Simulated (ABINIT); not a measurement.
NaI (Fm-3m), treated twice.

```
Na I
1.0
     0.00000    3.23640    3.23640
     3.23640    0.00000    3.23640
     3.23640    3.23640    0.00000
Na I
1 1
Cartesian
  0.0000 0.0000 0.0000
  3.2364 3.2364 3.2364
```

The cell and positions come from the Crystallography Open Database and are kept as given unless a step says otherwise. Spin-orbit coupling is left out unless a run names it.

The first (ABINIT, G0W0 on PBE, norm-conserving files, 4×4×4 mesh, 46 bands, screening to 87.1 eV, Godby-Needs plasmon pole) moved the gap on the mesh from 3.64 eV to 5.35 eV.

Q: What gap does the second give (ABINIT, QSGW on PBE, norm-conserving files, 4×4×4 mesh, 46 bands, screening to 87.1 eV, Godby-Needs plasmon pole, carried to self-consistency)?

6.48 eV, that is +1.14 eV from the first. Updating levels and orbitals weakens the screening, and without vertex terms the gap overshoots.

In the updated screening the q = 0 part is built from Kohn-Sham bands under a rigid shift, the other q from the quasiparticle levels.

The many-body steps are scalar-relativistic: spin-orbit coupling is not in them.

Wall times in the study that this comes from, which may hold more runs than are used here (ABINIT, PBE, NaI, 2 atoms, cutoff 38 Ha), all on 8 MPI ranks of Arm Neoverse V2, shared host:

| run | k-mesh | bands | screening cutoff | frequencies | runs | wall time |
| --- | --- | --- | --- | --- | --- | --- |
| SCF | 6×6×6 | – | – | – | 1 | 6.1 s |
| states at fixed density | 4×4×4 | 50 | – | – | 1 | 7.3 s |
| screening | 4×4×4 | 46 | 3.2 Ha | plasmon pole | 1 | 5 s |
| G0W0 self-energy | 4×4×4 | 46 | 3.2 Ha | plasmon pole | 1 | 2.6 s |
| QSGW self-energy, one cycle | 4×4×4 | 46 | 3.2 Ha | plasmon pole | 7 | 1.9 to 2 min each |
| screening, one cycle | 4×4×4 | 46 | 3.2 Ha | plasmon pole | 12 | 2.6 to 5.1 s each |

Each time is that of one step. Some steps read the files of earlier runs, which need not all be listed here.

[Paths, hosts, dates, memory and timing lines, banners, echoed tables and standing remarks are left out of the program output.]

[Logs are printed without paths, hosts, clocks, repeated set-up lines and the standing remarks that a program may print on its own settings, such as how far it seeks lower states.]

[Runs of the session that timed out or met a known fault of the program may be left out.]

[Hosts, paths, dates, database ids (printed as entryN), source tags and the programs' standing remarks are cut or masked in the printed files.]

[G0W0 gaps are taken among the corrected bands and points alone; a level outside them can change the order at an edge.]

[Where the unnamed code stands beside ABINIT at settings called matched, ABINIT's density can come from a denser mesh and the files from another edition; pairs whose starting gaps differed by over 0.03 eV were left out, so agreement reads better than it is.]
